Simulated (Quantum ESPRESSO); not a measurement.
# BN (P6_3/mmc): potentials for phonons

Wanted: the same phonon run on BN (P6_3/mmc) at several levels.

Main program and level: Quantum ESPRESSO 7.5; DFT LDA, scalar-relativistic, plane waves, PseudoDojo norm-conserving pseudopotentials.

The database entry behind the starting cell differs from later determinations by our own check (about 0.3 % short, minor phase), so it need not match the best structure at ambient conditions.

### Step 1. The starting structure

The structure is hexagonal, space group P6_3/mmc (No. 194). Conventional cell: a = 2.498 Å, b = 2.498 Å, c = 6.636 Å, α = 90.00°, β = 90.00°, γ = 120.00°. B has 3 N at 1.44 Å nearest. Nearest to N lie 3 B at 1.44 Å. Farther neighbours and most contacts between anions are not listed.

### Step 2. A first look

A cheap run with smearing and empty bands tells whether the crystal has a gap, which decides between fixed occupations and smearing later on.

Input file probe.in:

```
&control
   calculation = 'scf'
   prefix = 'x'
   outdir = './tmp'
   pseudo_dir = './pseudo'
   tprnfor = .true.
   tstress = .true.
   verbosity = 'high'
/
&system
   ibrav = 4
   celldm(1) = 4.72098939
   celldm(3) = 2.65614993
   nat = 4
   ntyp = 2
   ecutwfc = 84.0
   occupations = 'smearing'
   smearing = 'gaussian'
   degauss = 0.01
/
&electrons
   conv_thr = 1.0d-07
   mixing_beta = 0.7
   electron_maxstep = 100
/
ATOMIC_SPECIES
 B      10.8100  B.upf
 N      14.0070  N.upf
ATOMIC_POSITIONS crystal
 B      0.333333333   0.666666667   0.250000000
 B      0.666666667   0.333333333   0.750000000
 N      0.333333333   0.666666667   0.750000000
 N      0.666666667   0.333333333   0.250000000
K_POINTS automatic
 9 9 4 0 0 0
```

On the command line:

```
$ OMP_NUM_THREADS=1 mpirun -n 4 pw.x -nk 4 -in probe.in > probe.out
```

Log:

```text
[banners, grids, parts of the stress and lines that vanish by symmetry left out]
Program PWSCF v.7.5
     bravais-lattice index     =            4
     lattice parameter (alat)  =       4.7210  a.u.
[...]
kinetic-energy cutoff     =      84.0000  Ry
     charge density cutoff     =     336.0000  Ry
     scf convergence threshold =      1.0E-07
[...]
Exchange-correlation= SLA  PW   NOGX NOGC
                           (   1   4   0   0   0   0   0)
[...]
24 Sym. Ops., with inversion, found (12 have fractional translation)
[...]
(     0          1          0      )
                  (     0          0          1      )
[...]
(  0.0000000  1.0000000  0.0000000 )
                  (  0.0000000  0.0000000  1.0000000 )
[...]
(     0         -1          0      )       (  0.0000000 )
[...]
(  0.0000000  0.0000000  1.0000000 )
[...]
number of k points=    36  Gaussian smearing, width (Ry)=  0.0100
[...]
c_bands:  1 eigenvalues not converged
     c_bands:  2 eigenvalues not converged
[...]
End of self-consistent calculation
[...]
the Fermi energy is     6.6050 ev
!    total energy              =     -53.68538144 Ry
[...]
convergence has been achieved in   9 iterations
[...]
atom    1 type  1   force =    -0.00000000   -0.00000000    0.00000000
     atom    2 type  1   force =     0.00000000    0.00000000    0.00000000
     atom    3 type  2   force =     0.00000000    0.00000000   -0.00000000
     atom    4 type  2   force =    -0.00000000   -0.00000000    0.00000000
[...]
Total force =     0.000000     Total SCF correction =     0.000000
[...]
total   stress  (Ry/bohr**3)                   (kbar)     P=      -28.82
[...]
XML data file, charge density, pseudopotentials, collected wavefunctions

   JOB DONE.
```

Run time: 5.8 s. Hardware: 4 MPI ranks of Arm Neoverse V2, shared host.

Numbers from this step:

| Property | Result |
| --- | --- |
| volume per atom | 8.967 Å³ |
| pressure | -2.882 GPa |
| gap on the k-mesh | 4.257 eV |

A gap of 4.3 eV opens on this mesh, so the crystal is taken as an insulator; the start stands at -2.9 GPa.

### Step 3. Relaxing the cell and atoms

The relaxation runs at a cutoff a fifth above that of the response, since stress converges more slowly with the basis than frequencies do. Forces and stress are brought to rest with tight thresholds.

Input file relax.in:

```
&control
   calculation = 'vc-relax'
   prefix = 'x'
   outdir = './tmp'
   pseudo_dir = './pseudo'
   tprnfor = .true.
   tstress = .true.
   forc_conv_thr = 2.0d-05
   etot_conv_thr = 1.0d-07
   nstep = 40
/
&system
   ibrav = 4
   celldm(1) = 4.72098939
   celldm(3) = 2.65614993
   nat = 4
   ntyp = 2
   ecutwfc = 101
   occupations = 'fixed'
   nbnd = 10
/
&electrons
   conv_thr = 1.0d-11
   mixing_beta = 0.7
   electron_maxstep = 100
/
&ions
/
&cell
   press_conv_thr = 0.2
/
ATOMIC_SPECIES
 B      10.8100  B.upf
 N      14.0070  N.upf
ATOMIC_POSITIONS crystal
 B      0.333333333   0.666666667   0.250000000
 B      0.666666667   0.333333333   0.750000000
 N      0.333333333   0.666666667   0.750000000
 N      0.666666667   0.333333333   0.250000000
K_POINTS automatic
 9 9 4 0 0 0
```

On the command line:

```
$ OMP_NUM_THREADS=1 mpirun -n 4 pw.x -nk 4 -in relax.in > relax.out
```

Log:

```text
[banners, grids, parts of the stress and lines that vanish by symmetry left out]
[banner, memory and clock lines left out]
Program PWSCF v.7.5

[...]
kinetic-energy cutoff     =     101.0000  Ry
     charge density cutoff     =     404.0000  Ry
     scf convergence threshold =      1.0E-11
[...]
energy convergence thresh.=      1.0E-07
     force convergence thresh. =      2.0E-05
     press convergence thresh. =      2.0E-01
     Exchange-correlation= SLA  PW   NOGX NOGC
                           (   1   4   0   0   0   0   0)
[...]
24 Sym. Ops., with inversion, found (12 have fractional translation)
[...]
number of k points=    36
[...]
End of self-consistent calculation
[...]
highest occupied, lowest unoccupied level (ev):     4.4934    8.7501
!    total energy              =     -53.68541980 Ry
[...]
convergence has been achieved in  20 iterations
[...]
atom    1 type  1   force =     0.00000000    0.00000000   -0.00000000
     atom    2 type  1   force =     0.00000000   -0.00000000    0.00000000
     atom    3 type  2   force =    -0.00000000   -0.00000000    0.00000000
     atom    4 type  2   force =     0.00000000    0.00000000   -0.00000000
     Total force =     0.000000     Total SCF correction =     0.000000
[...]
total   stress  (Ry/bohr**3)                   (kbar)     P=      -29.03
[...]
number of bfgs steps    =   0
[...]
CELL_PARAMETERS (alat=  4.72098939)
[...]
ATOMIC_POSITIONS (crystal)
B                0.3333333330        0.6666666670        0.2500000000
B                0.6666666670        0.3333333330        0.7500000000
N                0.3333333330        0.6666666670        0.7500000000
N                0.6666666670        0.3333333330        0.2500000000
[...]
New effective cutoffs (rho, wfc):  409.49  102.40
[...]
End of self-consistent calculation
[...]
highest occupied, lowest unoccupied level (ev):     4.6269    8.9186
!    total energy              =     -53.68549260 Ry
[...]
convergence has been achieved in  10 iterations
[...]
atom    1 type  1   force =    -0.00000000    0.00000000    0.00000000
     atom    2 type  1   force =     0.00000000   -0.00000000   -0.00000000
     atom    3 type  2   force =    -0.00000000    0.00000000    0.00000000
     atom    4 type  2   force =     0.00000000   -0.00000000   -0.00000000
     Total force =     0.000000     Total SCF correction =     0.000000
[...]
total   stress  (Ry/bohr**3)                   (kbar)     P=       22.12
[...]
number of bfgs steps    =   1
[...]
CELL_PARAMETERS (alat=  4.72098939)
[...]
ATOMIC_POSITIONS (crystal)
[...]
New effective cutoffs (rho, wfc):  406.87  101.75
[...]
End of self-consistent calculation
[...]
highest occupied, lowest unoccupied level (ev):     4.5751    8.8495
!    total energy              =     -53.68568321 Ry
[...]
convergence has been achieved in  11 iterations
[...]
atom    1 type  1   force =     0.00000000    0.00000000   -0.00000000
     atom    2 type  1   force =    -0.00000000   -0.00000000    0.00000000
     atom    3 type  2   force =     0.00000000    0.00000000   -0.00000000
     atom    4 type  2   force =    -0.00000000   -0.00000000    0.00000000
     Total force =     0.000000     Total SCF correction =     0.000000
[...]
number of bfgs steps    =   6
[...]
highest occupied, lowest unoccupied level (ev):     4.6774    8.9408
!    total energy              =     -53.68575299 Ry
[...]
convergence has been achieved in   8 iterations
[...]
Total force =     0.000000     Total SCF correction =     0.000000
[...]
total   stress  (Ry/bohr**3)                   (kbar)     P=       -1.37
[...]
number of bfgs steps    =   7
[...]
highest occupied, lowest unoccupied level (ev):     4.7361    8.9938
!    total energy              =     -53.68577608 Ry
[...]
convergence has been achieved in   8 iterations
[...]
Total force =     0.000000     Total SCF correction =     0.000000
[...]
total   stress  (Ry/bohr**3)                   (kbar)     P=       -0.80
[...]
number of bfgs steps    =   8
[...]
New effective cutoffs (rho, wfc):  422.26  105.98
[...]
highest occupied, lowest unoccupied level (ev):     4.8181    9.0683
!    total energy              =     -53.68578680 Ry
[...]
convergence has been achieved in   9 iterations
[...]
Total force =     0.000000     Total SCF correction =     0.000000
[...]
total   stress  (Ry/bohr**3)                   (kbar)     P=        0.07
[...]
number of bfgs steps    =   9
[...]
CELL_PARAMETERS (alat=  4.72098939)
[...]
ATOMIC_POSITIONS (crystal)
[...]
New effective cutoffs (rho, wfc):  421.72  105.83
[...]
End of self-consistent calculation
[...]
highest occupied, lowest unoccupied level (ev):     4.8107    9.0616
!    total energy              =     -53.68578689 Ry
[...]
convergence has been achieved in   6 iterations
[...]
atom    1 type  1   force =    -0.00000000   -0.00000000    0.00000000
     atom    2 type  1   force =     0.00000000    0.00000000   -0.00000000
     atom    3 type  2   force =     0.00000000    0.00000000   -0.00000000
     atom    4 type  2   force =     0.00000000   -0.00000000   -0.00000000
     Total force =     0.000000     Total SCF correction =     0.000000
[...]
total   stress  (Ry/bohr**3)                   (kbar)     P=       -0.00
[...]
bfgs converged in  11 scf cycles and  10 bfgs steps
[...]
End of BFGS Geometry Optimization
     Final enthalpy           =     -53.6857868937 Ry
     File ./tmp/x.bfgs deleted, as requested
[...]
CELL_PARAMETERS (alat=  4.72098939)
[...]
ATOMIC_POSITIONS (crystal)
[...]
N                0.3333333330        0.6666666670        0.7500000000
N                0.6666666670        0.3333333330        0.2500000000
[...]
Final scf calculation at the relaxed structure.
[...]
kinetic-energy cutoff     =     101.0000  Ry
     charge density cutoff     =     404.0000  Ry
     scf convergence threshold =      1.0E-13
[...]
press convergence thresh. =      2.0E-01
     Exchange-correlation= SLA  PW   NOGX NOGC
                           (   1   4   0   0   0   0   0)
[...]
24 Sym. Ops., with inversion, found (12 have fractional translation)
[...]
number of k points=    36
[...]
c_bands:  1 eigenvalues not converged
     c_bands:  1 eigenvalues not converged
[...]
End of self-consistent calculation
[...]
highest occupied, lowest unoccupied level (ev):     4.8107    9.0616
!    total energy              =     -53.68578117 Ry
[...]
convergence has been achieved in  16 iterations
[...]
atom    1 type  1   force =    -0.00000000   -0.00000000    0.00000000
     atom    2 type  1   force =     0.00000000    0.00000000   -0.00000000
     atom    3 type  2   force =     0.00000000   -0.00000000    0.00000000
     atom    4 type  2   force =    -0.00000000   -0.00000000    0.00000000
     Total force =     0.000000     Total SCF correction =     0.000000
[...]
total   stress  (Ry/bohr**3)                   (kbar)     P=       -0.02
[...]
XML data file, charge density, pseudopotentials, collected wavefunctions
```

It took 55 s on 4 MPI ranks.

The steps of the relaxation:

```tsv
step	energy less that of the first step (eV)	largest force (eV/Å)	pressure (GPa)	volume (Å³)
1	0.0000	0.0000	-2.90	35.87
2	-0.0010	0.0000	2.21	35.34
3	-0.0036	0.0000	-0.19	35.55
4	-0.0037	0.0000	-0.20	35.51
5	-0.0038	0.0000	-0.21	35.48
6	-0.0040	0.0000	-0.20	35.42
7	-0.0042	0.0000	-0.17	35.34
8	-0.0045	0.0000	-0.14	35.21
9	-0.0048	0.0000	-0.08	35.02
10	-0.0050	0.0000	0.01	34.75
11	-0.0050	0.0000	0.00	34.77
12	-0.0049	0.0000	0.00	34.77
```

```tsv
conventional cell, symmetrised	before	after	change
a (Å)	2.498	2.489	-0.4 %
b (Å)	2.498	2.489	-0.4 %
c (Å)	6.636	6.481	-2.3 %
volume (Å³/atom)	8.97	8.69	-3.0 %
```

The relaxed structure:

```
CELL_PARAMETERS angstrom
2.48907 0.00000 0.00000
-1.24454 2.15560 0.00000
0.00000 0.00000 6.48114
ATOMIC_POSITIONS crystal
B 0.33333 0.66667 0.25000
B 0.66667 0.33333 0.75000
N 0.33333 0.66667 0.75000
N 0.66667 0.33333 0.25000
```

The last row of the table of steps is pw.x's closing run on a basis chosen anew for the final cell, so its energy can jump.

Numbers from this step:

| Item | Value |
| --- | --- |
| volume per atom | 8.694 Å³ |
| pressure | -0.001667 GPa |
| gap on the k-mesh | 4.251 eV |

The volume changes by -3.0 % from the cell with which this run began.

### Step 4. Ground state

The response is built on this ground state, so it is converged far tighter than an energy would need. With a gap, occupations are fixed, which also allows the response to an electric field.

Input file scf.in:

```
&control
   calculation = 'scf'
   prefix = 'x'
   outdir = './tmp'
   pseudo_dir = './pseudo'
   tprnfor = .true.
   tstress = .true.
/
&system
   ibrav = 4
   celldm(1) = 4.70366401
   celldm(3) = 2.60383618
   nat = 4
   ntyp = 2
   ecutwfc = 84.0
   occupations = 'fixed'
   nbnd = 10
/
&electrons
   conv_thr = 1.0d-12
   mixing_beta = 0.7
   electron_maxstep = 100
/
ATOMIC_SPECIES
 B      10.8100  B.upf
 N      14.0070  N.upf
ATOMIC_POSITIONS crystal
 B      0.333333333   0.666666667   0.250000000
 B      0.666666667   0.333333333   0.750000000
 N      0.333333333   0.666666667   0.750000000
 N      0.666666667   0.333333333   0.250000000
K_POINTS automatic
 9 9 4 0 0 0
```

On the command line:

```
$ OMP_NUM_THREADS=1 mpirun -n 4 pw.x -nk 4 -in scf.in > scf.out
```

Log:

```text
[banners, grids, parts of the stress and lines that vanish by symmetry left out]
[banner, memory and clock lines left out]
Program PWSCF v.7.5

[...]
kinetic-energy cutoff     =      84.0000  Ry
     charge density cutoff     =     336.0000  Ry
     scf convergence threshold =      1.0E-12
[...]
Exchange-correlation= SLA  PW   NOGX NOGC
                           (   1   4   0   0   0   0   0)
[...]
24 Sym. Ops., with inversion, found (12 have fractional translation)
[...]
number of k points=    36
[...]
End of self-consistent calculation
[...]
highest occupied, lowest unoccupied level (ev):     4.8108    9.0616
!    total energy              =     -53.68574287 Ry
[...]
convergence has been achieved in  20 iterations
[...]
atom    1 type  1   force =    -0.00000000   -0.00000000    0.00000000
     atom    2 type  1   force =     0.00000000    0.00000000   -0.00000000
     atom    3 type  2   force =     0.00000000    0.00000000    0.00000000
     atom    4 type  2   force =     0.00000000   -0.00000000    0.00000000
     Total force =     0.000000     Total SCF correction =     0.000000
[...]
total   stress  (Ry/bohr**3)                   (kbar)     P=       -0.06
[...]
XML data file, charge density, pseudopotentials, collected wavefunctions
```

The job ended after 8.4 s (4 MPI ranks; 33 s of CPU time).

Numbers from this step:

| Property | Result |
| --- | --- |
| pressure | -0.005667 GPa |

The cell stands at -0.0057 GPa, close enough for phonons.

(Continued in part 2 of 3.)

[Host names and launcher messages were left out of these logs when they were recorded.]

[Logs are printed without paths, hosts, clocks, repeated set-up lines and the standing remarks that a program may print on its own settings, such as how far it seeks lower states.]

[Hosts, paths, dates, database ids (printed as entryN), source tags and the programs' standing remarks are cut or masked in the printed files.]
